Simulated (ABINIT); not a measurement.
# SnS2 (Berndtite-2T): G0W0 with ABINIT, start to end, part 2 of 3

How does a plane-wave GW calculation on SnS2 (Berndtite-2T) run from the first input to the gap?

ABINIT 10.8.3; PBE and many-body steps on it, plane waves. Known limits of the many-body steps: not at the basis limit; screening head approximate; coarse k mesh.

So far. Step 2 (Ground state): The gap is indirect, with the least direct gap 0.49 eV higher.

The database entry behind the starting cell differs from later determinations by our own check (c about 0.5 % short), so it need not match the best structure at ambient conditions.

## 3. Bands along the symmetry lines

Level of this step: DFT, PBE with spin-orbit coupling, plane waves, norm-conserving pseudopotentials (ABINIT).

Levels along a band path, at the cheap level, show where the edges lie and whether the meshes to come will hold them.

Input file run.abi:

```
acell 3*1.0 Angstrom
rprim 
  3.639000000016 -0.000000000004 0.000000000000
  -1.819500000005 3.151466444388 0.000000000000
  0.000000000000 0.000000000000 5.868000000000
ntypat 2
znucl 50 16
natom 3
typat 1 2 2
xred 
  0.000000000000 0.000000000000 0.000000000000
  0.333333333333 0.666666666667 0.250000000000
  0.666666666667 0.333333333333 0.750000000000
pp_dirpath "pseudos"
pseudos "Sn.upf, S.upf"
ecut 38
nspinor 2
iscf -2
irdden 1
kptopt 0
nkpt 39
kpt 
  0.00000000 0.00000000 0.00000000
  0.12500000 0.00000000 0.00000000
  0.25000000 0.00000000 0.00000000
  0.37500000 0.00000000 0.00000000
  0.50000000 0.00000000 0.00000000
  0.45833333 0.08333333 0.00000000
  0.41666666 0.16666666 0.00000000
  0.37500000 0.25000000 0.00000000
  0.33333333 0.33333333 0.00000000
  0.25000000 0.25000000 0.00000000
  0.16666666 0.16666666 0.00000000
  0.08333333 0.08333333 0.00000000
  0.00000000 0.00000000 0.00000000
  0.00000000 0.00000000 0.12500000
  0.00000000 0.00000000 0.25000000
  0.00000000 0.00000000 0.37500000
  0.00000000 0.00000000 0.50000000
  0.12500000 0.00000000 0.50000000
  0.25000000 0.00000000 0.50000000
  0.37500000 0.00000000 0.50000000
  0.50000000 0.00000000 0.50000000
  0.45833333 0.08333333 0.50000000
  0.41666666 0.16666666 0.50000000
  0.37500000 0.25000000 0.50000000
  0.33333333 0.33333333 0.50000000
  0.25000000 0.25000000 0.50000000
  0.16666666 0.16666666 0.50000000
  0.08333333 0.08333333 0.50000000
  0.00000000 0.00000000 0.50000000
  0.50000000 0.00000000 0.50000000
  0.50000000 0.00000000 0.37500000
  0.50000000 0.00000000 0.25000000
  0.50000000 0.00000000 0.12500000
  0.50000000 0.00000000 0.00000000
  0.33333333 0.33333333 0.50000000
  0.33333333 0.33333333 0.37500000
  0.33333333 0.33333333 0.25000000
  0.33333333 0.33333333 0.12500000
  0.33333333 0.33333333 0.00000000
istwfk *1
nband 50
nbdbuf 6
tolwfr 1e-08
nstep 40
prtwf 0
prtvol 0
indata_prefix "in"
outdata_prefix "out"
tmpdata_prefix "tmp"
```

Launch:

```console
OMP_NUM_THREADS=1 mpirun -n 4 abinit run.abi > log
```

Numbers of over 12 decimals in the logs are rounded to 6 here.

The program printed:

```text
.Version 10.8.3 of ABINIT. v10.8.2 released Aug 2026.

 Symmetries : space group P-3 m 1 (#164); Bravais hP (primitive hexag.)
[... echo of the input left out ...]
== DATASET  1 ==================================================================
-   mpi_nproc: 4, omp_nthreads: 1 (-1 if OMP is not activated)

--- !DatasetInfo
iteration_state: {dtset: 1, }
dimensions: {natom: 3, nkpt: 39, mband: 50, nsppol: 1, nspinor: 2, nspden: 1, mpw: 5155, }
cutoff_energies: {ecut:  38.0, pawecutdg:  -1.0, }
electrons: {nelect:   3.40000000E+01, charge:   0.00000000E+00, occopt:   1.00000000E+00, tsmear:   1.00000000E-02, }

 Real(R)+Recip(G) space primitive vectors, cartesian coordinates (Bohr,Bohr^-1):
 R(1)=  6.8767134  0.0000000  0.0000000  G(1)=  0.1454183  0.0839573  0.0000000
 R(2)= -3.4383567  5.9554085  0.0000000  G(2)=  0.0000000  0.1679146  0.0000000
 R(3)=  0.0000000  0.0000000 11.0889129  G(3)=  0.0000000  0.0000000  0.0901802
 Unit cell volume ucvol=  4.5413131E+02 bohr^3
 Angles (23,13,12)=  9.00000000E+01  9.00000000E+01  1.20000000E+02 degrees

 getcut: wavevector=  0.0000  0.0000  0.0000  ngfft=  40  40  64
         ecut(hartree)=     38.000   => boxcut(ratio)=   2.07986

--- Pseudopotential description ------------------------------------------------
- Sn Generated using ONCVPSP code by D. R. Hamann
- 50.00000  22.00000  180506                  znucl, zion, pspdat
12 -101130 2 -1 1668                          pspcod,pspxc,lmax,lloc,mmax
     nproj     2     4     3     0
     spin-orbit psp
        nprojso     4     4     0
  pspatm : epsatm=   27.32337284
         --- l  ekb(1:nproj) -->
             0   -0.678075    9.702687
             1    4.026533   -0.265618   -0.003545    0.000274
             2   -2.337209   -0.597339   -0.000037
  spin-orbit 1    0.545900   -0.136511    0.026545   -0.002101
  spin-orbit 2    0.062527    0.018109   -0.000638   -0.000024
 pspatm: atomic psp has been read  and splines computed

- S Generated using ONCVPSP code by D. R. Hamann
- 16.00000   6.00000  180416                  znucl, zion, pspdat
12 -101130 2 -1 1146                          pspcod,pspxc,lmax,lloc,mmax
     nproj     2     3     2     0
     spin-orbit psp
        nprojso     3     3     0
  pspatm : epsatm=    9.02154350
         --- l  ekb(1:nproj) -->
             0    0.574336    6.763597
             1    3.228904    0.888476    0.000329
             2   -3.547470   -0.986489
  spin-orbit 1    0.096764   -0.027776    0.009511
  spin-orbit 2    0.001615    0.000361   -0.000189
 pspatm: atomic psp has been read  and splines computed

--------------------------------------------------------------------------------

================================================================================
 prteigrs : about to open file out_EIG
 Non-SCF case, kpt    1 (  0.00000  0.00000  0.00000), residuals and eigenvalues=
[...]
7.97E-06  2.55E-05
[...]
Non-SCF case, kpt    3 (  0.25000  0.00000  0.00000), residuals and eigenvalues=
[...]
Non-SCF case, kpt   38 (  0.33333  0.33333  0.12500), residuals and eigenvalues=
[...]
Non-SCF case, kpt   39 (  0.33333  0.33333  0.00000), residuals and eigenvalues=
[...]
4.3070E-01  4.3070E-01  4.3888E-01  4.3888E-01  4.6423E-01  4.6423E-01
  4.6800E-01  4.6800E-01  5.0670E-01  5.0670E-01  5.0776E-01  5.0776E-01
[...]
--- !ResultsGS
iteration_state: {dtset: 1, }
comment   : Summary of ground state results
lattice_vectors:
- [  6.8767134,  -0.0000000,   0.0000000, ]
- [ -3.4383567,   5.9554085,   0.0000000, ]
- [  0.0000000,   0.0000000,  11.0889129, ]
lattice_lengths: [   6.87671,    6.87671,   11.08891, ]
lattice_angles: [ 90.000,  90.000, 120.000, ] # degrees, (23, 13, 12)
lattice_volume:   4.5413131E+02
convergence: {deltae:  0.000E+00, res2:  0.000E+00, residm:  9.999E-09, diffor:  0.000E+00, }
etotal    :  -2.43644852E+02
entropy   :   0.00000000E+00
fermie    :   1.79076928E-01
cartesian_stress_tensor: null
pressure_GPa: null
xred      :
- [  0.0000E+00,   0.0000E+00,   0.0000E+00, Sn]
- [  3.3333E-01,   6.6667E-01,   2.5000E-01,  S]
- [  6.6667E-01,   3.3333E-01,   7.5000E-01,  S]
cartesian_forces: null
force_length_stats: {min: null, max: null, mean: null, }

 Integrated electronic density in atomic spheres:
 ------------------------------------------------
 Atom  Sphere_radius  Integrated_density
[...]
================================================================================

 ----iterations are completed or convergence reached----

 Mean square residual over all n,k,spin=   49.408E-10; max=  99.986E-10
 reduced coordinates (array xred) for    3 atoms
[...]
0.333333333333      0.666666666667      0.250000000000
       0.666666666667      0.333333333333      0.750000000000

 cartesian coordinates (angstrom) at end:
    1      0.000000     0.000000     0.000000
    2      2e-12     2.100978     1.467000
    3      1.819500     1.050489     4.401000
 length scales=  1.889726125908  1.889726125908  1.889726125908 bohr
              =  1.000000000000  1.000000000000  1.000000000000 angstroms
 prteigrs : about to open file out_EIG
 Eigenvalues (hartree) for nkpt=  39  k points:
 kpt#   1, nband= 50, wtk=  1.00000, kpt=  0.0000  0.0000  0.0000 (reduced coord)
[...]
kpt#   2, nband= 50, wtk=  1.00000, kpt=  0.1250  0.0000  0.0000 (reduced coord)
[...]
kpt#   3, nband= 50, wtk=  1.00000, kpt=  0.2500  0.0000  0.0000 (reduced coord)
[...]
kpt#  38, nband= 50, wtk=  1.00000, kpt=  0.3333  0.3333  0.1250 (reduced coord)
[...]
0.62584    0.62849
 kpt#  39, nband= 50, wtk=  1.00000, kpt=  0.3333  0.3333  0.0000 (reduced coord)
[...]
0.12625    0.12625    0.25377    0.25377    0.43070    0.43070    0.43888    0.43888
   0.46423    0.46423    0.46800    0.46800    0.50670    0.50670    0.50776    0.50776
   0.63883    0.64086

== END DATASET(S) ==============================================================
================================================================================

 -outvars: echo values of variables after computation  --------
            nband          50
             nkpt          39
          spgroup         164
 [... the other variables as echoed above ...]

 Calculation completed.
```

Wall time 2.2 min (4 MPI ranks of Arm Neoverse V1, shared host); peak memory 0.59 GiB; 8.6 min of CPU time.

Numbers from this step:

| Property | Result |
| --- | --- |
| gap | 1.437 eV |
| k of the valence top | 0.0833, 0.0833, 0 |
| k of the conduction bottom | 0.5, 0, 0.375 |
| least direct gap | 1.949 eV |

The gap is 1.437 eV, −0.023 eV from the run before at this level.

The electronic bands at the labelled points (eV, zero at the top of the highest filled band):

```tsv
point	band 31	band 32	band 33	band 34	band 35	band 36	band 37	band 38
Γ	-0.37	-0.37	0.00	0.00	1.96	1.96	3.61	3.61
halfway	-0.22	-0.22	-0.16	-0.16	2.61	2.61	4.67	4.67
M	-1.06	-1.06	-0.32	-0.32	1.71	1.71	4.45	4.45
halfway	-1.21	-1.21	-1.11	-1.11	2.10	2.10	5.75	5.75
K	-1.44	-1.44	-1.44	-1.44	2.03	2.03	6.84	6.84
halfway	-1.19	-1.19	-0.17	-0.17	2.79	2.79	5.57	5.57
Γ	-0.37	-0.37	0.00	0.00	1.96	1.96	3.61	3.61
halfway	-0.34	-0.34	-0.29	-0.29	2.65	2.65	3.65	3.65
A	-0.28	-0.28	-0.23	-0.23	3.12	3.12	3.68	3.68
halfway	-1.34	-1.34	-0.42	-0.42	2.35	2.35	5.11	5.11
L	-0.77	-0.77	-0.67	-0.67	1.49	1.49	4.67	4.67
halfway	-0.59	-0.59	-0.41	-0.41	2.37	2.37	5.17	5.17
H	-0.38	-0.38	-0.36	-0.36	3.07	3.07	5.24	5.24
halfway	-0.88	-0.88	-0.78	-0.78	2.77	2.77	5.31	5.31
A	-0.28	-0.28	-0.23	-0.23	3.12	3.12	3.68	3.68
jump to L	-0.77	-0.77	-0.67	-0.67	1.49	1.49	4.67	4.67
halfway	-0.75	-0.75	-0.49	-0.49	1.46	1.46	4.55	4.55
M	-1.06	-1.06	-0.32	-0.32	1.71	1.71	4.45	4.45
jump to H	-0.38	-0.38	-0.36	-0.36	3.07	3.07	5.24	5.24
halfway	-0.90	-0.90	-0.89	-0.89	2.52	2.52	5.98	5.98
K	-1.44	-1.44	-1.44	-1.44	2.03	2.03	6.84	6.84
```

## 4. Empty states on the mesh, 3×3×2 mesh, 168 bands

The sums over transitions need many empty states on a uniform mesh; this step solves for them.

Input file run.abi:

```
acell 3*1.0 Angstrom
rprim 
  3.639000000016 -0.000000000004 0.000000000000
  -1.819500000005 3.151466444388 0.000000000000
  0.000000000000 0.000000000000 5.868000000000
ntypat 2
znucl 50 16
natom 3
typat 1 2 2
xred 
  0.000000000000 0.000000000000 0.000000000000
  0.333333333333 0.666666666667 0.250000000000
  0.666666666667 0.333333333333 0.750000000000
pp_dirpath "pseudos"
pseudos "Sn.upf, S.upf"
ecut 38
nspinor 2
ngkpt 3 3 2
nshiftk 1
shiftk 0 0 0
kptopt 1
chksymbreak 0
iscf -2
irdden 1
istwfk *1
nband 168
nbdbuf 14
tolwfr 1e-09
nstep 60
prtvol 0
indata_prefix "in"
outdata_prefix "out"
tmpdata_prefix "tmp"
```

The program printed:

```text
.Version 10.8.3 of ABINIT. v10.8.2 released Aug 2026.

 Symmetries : space group P-3 m 1 (#164); Bravais hP (primitive hexag.)
[... echo of the input left out ...]
== DATASET  1 ==================================================================
-   mpi_nproc: 4, omp_nthreads: 1 (-1 if OMP is not activated)

--- !DatasetInfo
iteration_state: {dtset: 1, }
dimensions: {natom: 3, nkpt: 6, mband: 168, nsppol: 1, nspinor: 2, nspden: 1, mpw: 5155, }
cutoff_energies: {ecut:  38.0, pawecutdg:  -1.0, }
electrons: {nelect:   3.40000000E+01, charge:   0.00000000E+00, occopt:   1.00000000E+00, tsmear:   1.00000000E-02, }

 Real(R)+Recip(G) space primitive vectors, cartesian coordinates (Bohr,Bohr^-1):
 R(1)=  6.8767134  0.0000000  0.0000000  G(1)=  0.1454183  0.0839573  0.0000000
 R(2)= -3.4383567  5.9554085  0.0000000  G(2)=  0.0000000  0.1679146  0.0000000
 R(3)=  0.0000000  0.0000000 11.0889129  G(3)=  0.0000000  0.0000000  0.0901802
 Unit cell volume ucvol=  4.5413131E+02 bohr^3
 Angles (23,13,12)=  9.00000000E+01  9.00000000E+01  1.20000000E+02 degrees

 getcut: wavevector=  0.0000  0.0000  0.0000  ngfft=  40  40  64
         ecut(hartree)=     38.000   => boxcut(ratio)=   2.07986

--- Pseudopotential description ------------------------------------------------
- Sn Generated using ONCVPSP code by D. R. Hamann
- 50.00000  22.00000  180506                  znucl, zion, pspdat
12 -101130 2 -1 1668                          pspcod,pspxc,lmax,lloc,mmax
     nproj     2     4     3     0
     spin-orbit psp
        nprojso     4     4     0
  pspatm : epsatm=   27.32337284
         --- l  ekb(1:nproj) -->
             0   -0.678075    9.702687
             1    4.026533   -0.265618   -0.003545    0.000274
             2   -2.337209   -0.597339   -0.000037
  spin-orbit 1    0.545900   -0.136511    0.026545   -0.002101
  spin-orbit 2    0.062527    0.018109   -0.000638   -0.000024
 pspatm: atomic psp has been read  and splines computed

- S Generated using ONCVPSP code by D. R. Hamann
- 16.00000   6.00000  180416                  znucl, zion, pspdat
12 -101130 2 -1 1146                          pspcod,pspxc,lmax,lloc,mmax
     nproj     2     3     2     0
     spin-orbit psp
        nprojso     3     3     0
  pspatm : epsatm=    9.02154350
         --- l  ekb(1:nproj) -->
             0    0.574336    6.763597
             1    3.228904    0.888476    0.000329
             2   -3.547470   -0.986489
  spin-orbit 1    0.096764   -0.027776    0.009511
  spin-orbit 2    0.001615    0.000361   -0.000189
 pspatm: atomic psp has been read  and splines computed

--------------------------------------------------------------------------------

================================================================================
 prteigrs : about to open file out_EIG
 Non-SCF case, kpt    1 (  0.00000  0.00000  0.00000), residuals and eigenvalues=
  3.89E-10  5.39E-10  2.81E-10  3.27E-10  3.30E-10  4.89E-10  3.41E-10  8.62E-10
  7.29E-11  1.03E-10  6.18E-11  8.27E-11  6.22E-11  1.03E-10  7.25E-11  9.68E-11
  6.56E-11  8.64E-11  2.99E-10  5.47E-10  4.64E-10  6.20E-10  3.61E-10  4.77E-10
[...]
-4.5579E+00 -4.5579E+00 -3.1266E+00 -3.1266E+00 -2.8485E+00 -2.8485E+00
 -2.8484E+00 -2.8484E+00 -6.1384E-01 -6.1384E-01 -6.1265E-01 -6.1265E-01
 -5.7660E-01 -5.7660E-01 -5.7479E-01 -5.7479E-01 -5.7456E-01 -5.7456E-01
[...]
1.9678E+00  1.9678E+00  1.9717E+00  1.9717E+00  1.9723E+00  1.9723E+00
  2.0121E+00  2.0131E+00  2.0228E+00  2.0231E+00  2.0256E+00  2.0329E+00
 prteigrs : prtvol=0 or 1, do not print more k-points.

--- !ResultsGS
iteration_state: {dtset: 1, }
comment   : Summary of ground state results
lattice_vectors:
- [  6.8767134,  -0.0000000,   0.0000000, ]
- [ -3.4383567,   5.9554085,   0.0000000, ]
- [  0.0000000,   0.0000000,  11.0889129, ]
lattice_lengths: [   6.87671,    6.87671,   11.08891, ]
lattice_angles: [ 90.000,  90.000, 120.000, ] # degrees, (23, 13, 12)
lattice_volume:   4.5413131E+02
convergence: {deltae:  0.000E+00, res2:  0.000E+00, residm:  9.995E-10, diffor:  0.000E+00, }
etotal    :  -2.43644852E+02
entropy   :   0.00000000E+00
fermie    :   1.79076928E-01
cartesian_stress_tensor: null
pressure_GPa: null
xred      :
- [  0.0000E+00,   0.0000E+00,   0.0000E+00, Sn]
- [  3.3333E-01,   6.6667E-01,   2.5000E-01,  S]
- [  6.6667E-01,   3.3333E-01,   7.5000E-01,  S]
cartesian_forces: null
force_length_stats: {min: null, max: null, mean: null, }

 Integrated electronic density in atomic spheres:
 ------------------------------------------------
 Atom  Sphere_radius  Integrated_density
[...]
================================================================================

 ----iterations are completed or convergence reached----

 Mean square residual over all n,k,spin=   45.301E-11; max=  99.953E-11
 reduced coordinates (array xred) for    3 atoms
[...]
0.333333333333      0.666666666667      0.250000000000
       0.666666666667      0.333333333333      0.750000000000

 cartesian coordinates (angstrom) at end:
    1      0.000000     0.000000     0.000000
    2      2e-12     2.100978     1.467000
    3      1.819500     1.050489     4.401000
 length scales=  1.889726125908  1.889726125908  1.889726125908 bohr
              =  1.000000000000  1.000000000000  1.000000000000 angstroms
 prteigrs : about to open file out_EIG
 Eigenvalues (hartree) for nkpt=   6  k points:
 kpt#   1, nband=168, wtk=  0.05556, kpt=  0.0000  0.0000  0.0000 (reduced coord)
[...]
1.86921    1.86921    1.96207    1.96207    1.96783    1.96783    1.97170    1.97170
   1.97231    1.97231    2.01209    2.01315    2.02280    2.02308    2.02560    2.03290
 prteigrs : prtvol=0 or 1, do not print more k-points.

== END DATASET(S) ==============================================================
================================================================================

 -outvars: echo values of variables after computation  --------
            nband         168
             nkpt           6
          spgroup         164
 [... the other variables as echoed above ...]

 Calculation completed.
```

Elapsed: 2.5 min, on 4 MPI ranks; peak memory 0.5 GiB.

This step gave:

| Item | Value |
| --- | --- |
| gap | 1.900 eV |
| k of the valence top | 0, 0, 0 |
| k of the conduction bottom | 0.3333, 0, 0.5 |
| least direct gap | 1.966 eV |
| k points computed | 6 |
| lowest point of the top converged band, above the valence top | 45.99 eV |

On this mesh the gap is 1.900 eV. The earlier step found 1.459 eV, so this mesh misses an edge.

## 5. Screening, 3×3×2 mesh, 154 bands, screening to 119.7 eV

The RPA dielectric matrix is built and inverted for each q.

This step: RPA screening on PBE with spin-orbit coupling, plane waves, norm-conserving pseudopotentials.

run.abi: that of step 4 with these lines changed.

```diff
@@ -22,10 +22,11 @@
 chksymbreak 0
-iscf -2
-irdden 1
 istwfk *1
-nband 168
-nbdbuf 14
-tolwfr 1e-09
-nstep 60
-prtvol 0
+occopt 1
+irdwfk 1
+optdriver 3
+nband 154
+ecuteps 4.4
+inclvkb 0
+awtr 1
+symchi 1
 indata_prefix "in"
```

The program printed:

```text
.Version 10.8.3 of ABINIT. v10.8.2 released Aug 2026.

 Symmetries : space group P-3 m 1 (#164); Bravais hP (primitive hexag.)
[... echo of the input left out ...]
== DATASET  1 ==================================================================
-   mpi_nproc: 4, omp_nthreads: 1 (-1 if OMP is not activated)

--- !DatasetInfo
iteration_state: {dtset: 1, }
dimensions: {natom: 3, nkpt: 6, mband: 154, nsppol: 1, nspinor: 2, nspden: 1, mpw: 5155, }
cutoff_energies: {ecut:  38.0, pawecutdg:  -1.0, }
electrons: {nelect:   3.40000000E+01, charge:   0.00000000E+00, occopt:   1.00000000E+00, tsmear:   1.00000000E-02, }

 SCREENING: Calculation of the susceptibility and dielectric matrices

 Based on a program developped by R.W. Godby, V. Olevano, G. Onida, and L. Reining.
 Incorporated in ABINIT by V. Olevano, G.-M. Rignanese, and M. Torrent.
.Using double precision arithmetic ; gwpc =  8

[... cell and pseudopotentials left out ...]
--------------------------------------------------------------------------------

 ==== K-mesh for the wavefunctions ====
 Number of points in the irreducible wedge :     6
[... list of points left out ...]
 Together with 12 symmetry operations and time-reversal symmetry
 yields    18 points in the full Brillouin Zone.

 ==== Q-mesh for the screening function ====
 Number of points in the irreducible wedge :     6
[... list of points left out ...]
 Together with 12 symmetry operations and time-reversal symmetry
 yields    18 points in the full Brillouin Zone.

 setmesh: FFT mesh size selected  =    24x   24x   45
          total number of points  =        25920

 vcoul_init : cutoff-mode = AUXILIARY_FUNCTION
 q-points for optical limit:   1
     1)      0.000010    0.000020    0.000030

- screening: taking advantage of time-reversal symmetry
- Maximum band index for partially occupied states nbvw = 34
- Remaining bands to be divided among processors   nbcw = 120
- Number of bands treated by each node ~30

 Number of electrons calculated from density =   34.0000; Expected =   34.0000
 average of density, n =  0.074868
 r_s =    1.4719
 omega_plasma =   26.3939 [eV]

 calculating chi0 at frequencies [eV] :
  1    0.000000E+00    0.000000E+00
  2    0.000000E+00    2.639395E+01

--------------------------------------------------------------------------------
  q-point number  1        q = ( 0.000000, 0.000000, 0.000000) [r.l.u.]
--------------------------------------------------------------------------------
[... chi0 elements left out ...]
 For q-point:  0.000010 0.000020 0.000030
  dielectric constant =  12.2698
  dielectric constant without local fields =  14.4361

  Average fulfillment of the sum rule on Im[epsilon] for q-point    1 :     48.78  [%]
[... wings left out ...]
  q-point number  2        q = ( 0.333333, 0.000000, 0.000000) [r.l.u.]
--------------------------------------------------------------------------------
[... chi0 elements left out ...]
  Average fulfillment of the sum rule on Im[epsilon] for q-point    2 :     54.23  [%]

 [... 4 further q-points ...]
```

Run time: 80 s. Hardware: 4 MPI ranks; peak memory 1.7 GiB; 5.3 min of CPU time.

Numbers from this step:

```
ε∞ with local fields, on this mesh, along the program's q direction : 12.27
the same without local fields                                       : 14.44
plasma frequency                                                    : 26.39 eV
plane waves in the screening matrix                                 : 197
```

Local fields lower ε∞ by 15 %. On a Γ-centred mesh this coarse the value itself is usually too large, while a short band sum pulls it down.

(Continued in part 3 of 3.)

[Paths, hosts, dates, memory and timing lines, banners, echoed tables and standing remarks are left out of the program output.]

[Logs are printed without paths, hosts, clocks, repeated set-up lines and the standing remarks that a program may print on its own settings, such as how far it seeks lower states.]

[Runs of the session that timed out or met a known fault of the program may be left out.]

[Hosts, paths, dates, database ids (printed as entryN), source tags and the programs' standing remarks are cut or masked in the printed files.]

[G0W0 gaps are taken among the corrected bands and points alone; a level outside them can change the order at an edge.]

[Where the unnamed code stands beside ABINIT at settings called matched, ABINIT's density can come from a denser mesh and the files from another edition; pairs whose starting gaps differed by over 0.03 eV were left out, so agreement reads better than it is.]
